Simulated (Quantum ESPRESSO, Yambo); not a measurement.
# LiTaO3 (R3c): G0W0 with Yambo, start to end, part 2 of 3

Aim: the G0W0 gap of LiTaO3 (R3c) on LDA, step by step.

Quantum ESPRESSO 7.5 and Yambo 5.3.0; LDA and many-body steps on it, plane waves. Known limits of the many-body steps: not at the basis limit; no spin-orbit coupling.

So far. Step 2 (Ground state): The gap is indirect, with the least direct gap 0.02 eV higher. Step 3 (Bands along the symmetry lines): The gap is 3.798 eV, +0.002 eV from the run before at this level.

## 4. Empty states on the mesh, 4×4×4 mesh, 189 bands

Level of this step: DFT, LDA, plane waves, norm-conserving pseudopotentials (Quantum ESPRESSO).

The sums over transitions need many empty states on a uniform mesh; this step solves for them.

The input, pw.in:

```
&control
  calculation = 'nscf'
  prefix = 'x'
  outdir = 'o'
  pseudo_dir = 'pseudo'
/
&system
  ibrav = 0
  nat = 10
  ntyp = 3
  ecutwfc = 72.0
  nbnd = 189
  force_symmorphic = .true.
/
&electrons
  conv_thr = 1e-9
  electron_maxstep = 80
  diago_full_acc = .true.
  diago_thr_init = 5e-6
/
ATOMIC_SPECIES
  Li 6.94 Li.upf
  Ta 180.95 Ta.upf
  O 15.999 O.upf
CELL_PARAMETERS angstrom
  2.5770000000 1.4878316437 4.5943333333
  -2.5770000000 1.4878316437 4.5943333333
  0.0000000000 -2.9756632874 4.5943333333
ATOMIC_POSITIONS crystal
  Li 0.2808000000 0.2808000000 0.2808000000
  Li 0.7808000000 0.7808000000 0.7808000000
  Ta 0.0009000000 0.0009000000 0.0009000000
  Ta 0.5009000000 0.5009000000 0.5009000000
  O 0.1192700000 0.3637000000 0.7264300000
  O 0.7264300000 0.1192700000 0.3637000000
  O 0.3637000000 0.7264300000 0.1192700000
  O 0.2264300000 0.8637000000 0.6192700000
  O 0.8637000000 0.6192700000 0.2264300000
  O 0.6192700000 0.2264300000 0.8637000000
K_POINTS automatic
  4 4 4 0 0 0
```

Launch:

```console
$ OMP_NUM_THREADS=1 mpirun -n 4 pw.x -nk 4 -in pw.in > pw.out
```

What it wrote:

```text
[banner, memory and clock lines left out]
Program PWSCF v.7.5 starts

     Atomic positions and unit cell read from directory:
     o/x.save/

     Message from routine setup:
     using ibrav=0 with symmetry is DISCOURAGED, use correct ibrav instead

     G-vector sticks info

     bravais-lattice index     =            0
     lattice parameter (alat)  =      10.3440  a.u.
     unit-cell volume          =     713.2447 (a.u.)^3
     number of atoms/cell      =           10
     number of atomic types    =            3
     number of electrons       =        68.00
     number of Kohn-Sham states=          189
     kinetic-energy cutoff     =      72.0000  Ry
     charge density cutoff     =     288.0000  Ry
     Exchange-correlation= SLA  PW   NOGX NOGC
                           (   1   4   0   0   0   0   0)

     celldm(1)=  10.343980  celldm(2)=   0.000000  celldm(3)=   0.000000
     celldm(4)=   0.000000  celldm(5)=   0.000000  celldm(6)=   0.000000

     crystal axes: (cart. coord. in units of alat)
               a(1) = (   0.470788   0.271810   0.839332 )
               a(2) = (  -0.470788   0.271810   0.839332 )
               a(3) = (   0.000000  -0.543619   0.839332 )

     reciprocal axes: (cart. coord. in units 2 pi/alat)
               b(1) = (  1.062049  0.613174  0.397141 )
               b(2) = ( -1.062049  0.613174  0.397141 )
               b(3) = (  0.000000 -1.226348  0.397141 )
     Pseudo is Norm-conserving, Zval =  3.0
     Generated using ONCVPSP code by D. R. Hamann
     Using radial grid of 1944 points,  4 beta functions with:
     Pseudo is Norm-conserving + core correction, Zval = 13.0
     Generated using ONCVPSP code by D. R. Hamann
     Using radial grid of 1432 points,  8 beta functions with:
     Pseudo is Norm-conserving + core correction, Zval =  6.0
     Generated using ONCVPSP code by D. R. Hamann
     Using radial grid of  926 points,  5 beta functions with:
     Li                3.00     6.94000     Li( 1.00)
     Ta               13.00   180.95000     Ta( 1.00)
     O                 6.00    15.99900     O ( 1.00)

      3 Sym. Ops. (no inversion) found

   Cartesian axes

     site n.     atom                  positions (alat units)
         1        Li     tau(   1) = (   0.0000000   0.0000000   0.7070531  )
         2        Li     tau(   2) = (  -0.0000000  -0.0000000   1.9660509  )
         3        Ta     tau(   3) = (   0.0000000  -0.0000000   0.0022662  )
         4        Ta     tau(   4) = (   0.0000000  -0.0000000   1.2612639  )
         5        O      tau(   5) = (  -0.1150748  -0.2636255   1.0150879  )
         6        O      tau(   6) = (   0.2858438   0.0321551   1.0150879  )
         7        O      tau(   7) = (  -0.1707690   0.2314704   1.0150879  )
         8        O      tau(   8) = (  -0.3000192  -0.0403393   1.4347538  )
         9        O      tau(   9) = (   0.1150748   0.2799939   1.4347538  )
        10        O      tau(  10) = (   0.1849445  -0.2396546   1.4347538  )

     number of k points=    14
                       cart. coord. in units 2pi/alat
        k(    1) = (   0.0000000   0.0000000   0.0000000), wk =   0.0312500
        k(    2) = (   0.0000000  -0.3065870   0.0992853), wk =   0.1875000
        k(    3) = (  -0.0000000   0.6131741  -0.1985707), wk =   0.0937500
[...]
k(   13) = (  -0.0000000   0.0000000  -0.5957120), wk =   0.0312500
        k(   14) = (  -0.2655122  -0.7664676   0.0992853), wk =   0.1875000

     Dense  grid:    58865 G-vectors     FFT dimensions: (  60,  60,  60)

     The potential is recalculated from file :
     o/x.save/charge-density

     Starting wfcs are   48 randomized atomic wfcs +  141 random wfcs

     Band Structure Calculation

     End of band structure calculation

          k = 0.0000 0.0000 0.0000 (  7325 PWs)   bands (ev):

   -59.6502 -59.6456 -34.2618 -34.2586 -26.3179 -26.3179 -26.2823 -26.2061
   -26.2061 -26.1505  -9.8694  -8.9269  -8.9269  -7.9242  -7.7665  -7.7665
     2.4064   2.5003   2.5003   2.8406   2.8406   3.1263   4.8557   4.8557
[...]
[... 12 further rows ...]
[...]
74.6788  74.6788  75.6394  75.6394  75.8670

          k = 0.0000-0.3066 0.0993 (  7343 PWs)   bands (ev):

[...]
[... 12 further rows ...]
[...]
74.4761  74.7955  75.0663  75.4471  75.5555

          k =-0.0000 0.6132-0.1986 (  7372 PWs)   bands (ev):

[...]
33.6949  33.6949  34.4207  34.4207  35.0821  35.0821  36.6815  36.6815
     [... 12 further rows ...]
    71.5855  71.5855  72.2561  72.2561  72.5931  72.5931  73.2495  73.2495
    74.0018  74.0018  74.3330  74.3330  75.3440

          k =-0.2655-0.1533 0.1986 (  7351 PWs)   bands (ev):

     [... further k-points ...]

     highest occupied, lowest unoccupied level (ev):     7.1769   10.9939

     XML data file, pseudopotentials, collected wavefunctions
```

Run time: 58 s. Hardware: 4 MPI ranks of Intel Xeon Platinum 8259CL at 2.50GHz (Skylake/Cascade Lake), shared host; peak memory 0.8 GiB.

This step gave:

| Item | Value |
| --- | --- |
| gap | 3.817 eV |
| k of the valence top | 0, 0, 0 |
| k of the conduction bottom | 0, 0, 0 |
| least direct gap | 3.817 eV |
| k points computed | 14 |
| lowest point of the top converged band, above the valence top | 67.3366 eV |

On this mesh the gap is 3.817 eV.

## 5. Conversion and set-up

This step: Yambo 5.3.0; conversion and set-up on LDA, plane waves, norm-conserving pseudopotentials.

The states are converted to the many-body program's format and the q mesh is built.

Launch:

```console
$ (cd o/x.save; p2y > p2y.log; mv SAVE ../..); yambo > setup.log
```

What it wrote:

```text
 Yambo, version 5.3.0

 [02] CORE Variables Setup
 =========================

  [02.01] Unit cells
  ==================

  Cell kind             :  Unknown
  Atoms in the cell     :  Li  Ta  O
  number of Li atoms    :  2
  number of Ta atoms    :  2
  number of O  atoms    :   6

  List of atomic masses
  Mass of Li    :  6.940000
  Mass of Ta    :  180.9500
  Mass of O     :  15.99900

  List of atomic coordinates    : [cc]
  Li1       :  0.12442E-16  0.13452E-15   7.3137      order 1
  Li2       : -0.25789E-15 -0.17763E-15   20.337      order 2
  Ta1       :  0.11009E-18 -0.11270E-18  0.23441E-01  order 3
  Ta2       :  0.46891E-16 -0.12549E-15   13.046      order 4
  O1       :  -1.19033  -2.72694  10.50005  order 5
  O2       :   2.95676   0.33261  10.50005  order 6
  O3       :  -1.76643   2.39433  10.50005  order 7
  O4       :  -3.10339  -0.41727  14.84107  order 8
  O5       :   1.19033   2.89625  14.84107  order 9
  O6       :   1.91306  -2.47898  14.84107  order 10

  Alat factors          :  8.682032  8.682032  8.682032 [a.u.]
  Direct lattice volume :  713.2447 [a.u.]
  Direct lattice vectors:  A[ 1 ]  A[ 2 ]  A[ 3 ]
   A[ 1 ]:  0.560908  0.323841  1.000000  [iru]
   4.869824  2.811594  8.682032  [cc]
   A[ 2 ]: -0.560908  0.323841  1.000000  [iru]
  -4.869824  2.811594  8.682032  [cc]
   A[ 3 ]:  0.000000 -0.647681  1.000000  [iru]
   0.000000 -5.623189  8.682032  [cc]

  Recip. lattice volume :  0.347777 [a.u.]
  Recip. lattice vectors:  B[ 1 ]  B[ 2 ]  B[ 3 ]
   B[ 1 ]:  0.891411  0.514656  0.333333  [iku]
   0.645114  0.372457  0.241233  [cc]
   B[ 2 ]: -0.891411  0.514656  0.333333  [iku]
  -0.645114  0.372457  0.241233  [cc]
   B[ 3 ]:  0.26000E-17  -1.0293      0.33333      [iku]
   0.18816E-17 -0.74491      0.24123      [cc]

  [02.02] Symmetries
  ==================

  Inversion symmetry    : yes
  Spatial inversion     : no
  Inversion index       :   4
  K-space Time-reversal : yes
  Magnetic symmetries   : no
  Time-reversal derived K-space symmetries:   4   6
  Group table correct   : yes
  Symmetries units      :  [cc]

   [S 1]:   1.0000      0.14489E-16  0.29059E-16 -0.99603E-18   1.0000      0.68494E-17  0.44203E-17 -0.30033E-16   1.0000
   [S 2]: -0.50000      0.86603      0.29059E-16 -0.86603     -0.50000      0.68494E-17  0.38604E-16  0.49736E-16   1.0000
   [S 3]: -0.50000     -0.86603      0.29059E-16  0.86603     -0.50000      0.68494E-17 -0.38604E-16  0.67406E-16   1.0000
   [S*4]:  -1.0000     -0.14489E-16 -0.29059E-16  0.99603E-18  -1.0000     -0.68494E-17 -0.44203E-17  0.30033E-16  -1.0000
   [S*5]:  0.50000     -0.86603     -0.29059E-16  0.86603      0.50000     -0.68494E-17 -0.38604E-16 -0.49736E-16  -1.0000
   [S*6]:  0.50000      0.86603     -0.29059E-16 -0.86603      0.50000     -0.68494E-17  0.38604E-16 -0.67406E-16  -1.0000

  [02.03] Reciprocal space
  ========================

  nG shells         :   4049
[...]
K [12]         [rlu]:  0.250000 -0.500000 -0.250000
[...]
K [13]         [rlu]: -0.500000 -0.500000 -0.500000
         WF components:   7356
  K [14]         [rlu]: -0.25000     -0.11067E-16  0.50000
         WF components:   7365

  [02.05] Energies & Occupations
  ==============================

  [X] === General ===
  [X] Electronic Temperature                        :  0.000000  0.000000 [eV K]
  [X] Bosonic    Temperature                        :  0.000000  0.000000 [eV K]
  [X] Finite Temperature mode                       : no
  [X] El. density                                   :  0.64338E+24 [cm-3]
  [X] Fermi Level                                   :  7.176938 [eV]

  [X] === Gaps and Widths ===
  [X] Conduction Band Min                           :  3.816912 [eV]
  [X] Valence Band Max                              :  0.000000 [eV]
  [X] Filled Bands                                  :   34
  [X] Empty Bands                                   :   35  189
  [X] Direct Gap                                    :  3.816912 [eV]
  [X] Direct Gap localized at k                     :  1
  [X] Indirect Gap                                  :  3.816912 [eV]
  [X] Indirect Gap between kpts                     :  1  1
  [X] Last valence band width                       :  0.296142 [eV]
  [X] 1st conduction band width                     :  1.376699 [eV]

  E @ K [ 1]:  [eV]
  -66.82710 -66.82254 -41.43875 -41.43551 -33.49479 -33.49479 -33.45924 -33.38299
[...]
occ @ K [ 1]
[...]
E @ K [ 2]:  [eV]
[...]
occ @ K [ 2]
[...]
E @ K [ 3]:  [eV]
[...]
occ @ K [ 3]
[...]
E @ K [ 8]:  [eV]
[...]
occ @ K [ 8]
[...]
E @ K [ 9]:  [eV]
[...]
occ @ K [ 9]
[...]
E @ K [10]:  [eV]
[...]
occ @ K [10]
[...]
E @ K [11]:  [eV]
[...]
occ @ K [11]
[...]
E @ K [12]:  [eV]
[...]
occ @ K [12]
[...]
E @ K [13]:  [eV]
[...]
occ @ K [13]
[...]
E @ K [14]:  [eV]
[...]
occ @ K [14]
[...]
0.000000  0.000000  0.000000  0.000000  0.000000  0.000000  0.000000  0.000000
   0.000000  0.000000  0.000000  0.000000  0.000000  0.000000  0.000000  0.000000

 [03] Transferred momenta grid and indexing
 ==========================================

 IBZ Q-points                                      :  14
 BZ  Q-points                                      :   64

 K/Q-points units:
 rlu = crystal or reduced units; cc = cartesian coordinates; iku = interal k-units

 Q [ 1]         [rlu]:  0.000000  0.000000  0.000000
 Q [ 2]         [rlu]: -0.10058E-16 -0.10058E-16  0.25000
 Q [ 3]         [rlu]:  0.20117E-16  0.20117E-16 -0.50000
[...]
Q [ 8]         [rlu]:  0.250000  0.250000  0.250000
 Q [ 9]         [rlu]:  0.250000  0.250000  0.500000
 Q [10]         [rlu]:  0.250000  0.250000 -0.250000
 Q [11]         [rlu]:  0.250000  0.500000  0.500000
 Q [12]         [rlu]:  0.250000  0.500000  0.750000
 Q [13]         [rlu]: -0.500000 -0.500000 -0.500000
 Q [14]         [rlu]: -0.25000     -0.87154E-16 -0.50000

  [03.01] X indexes
  =================

   [03.01.01] Sigma indexes
   ========================

 [06] Game Over & Game summary
```

(Continued in part 3 of 3.)

[Paths, hosts, dates, memory and timing lines, banners, echoed tables and standing remarks are left out of the program output.]

[Logs are printed without paths, hosts, clocks, repeated set-up lines and the standing remarks that a program may print on its own settings, such as how far it seeks lower states.]

[Runs of the session that timed out or met a known fault of the program may be left out.]

[Hosts, paths, dates, database ids (printed as entryN), source tags and the programs' standing remarks are cut or masked in the printed files.]
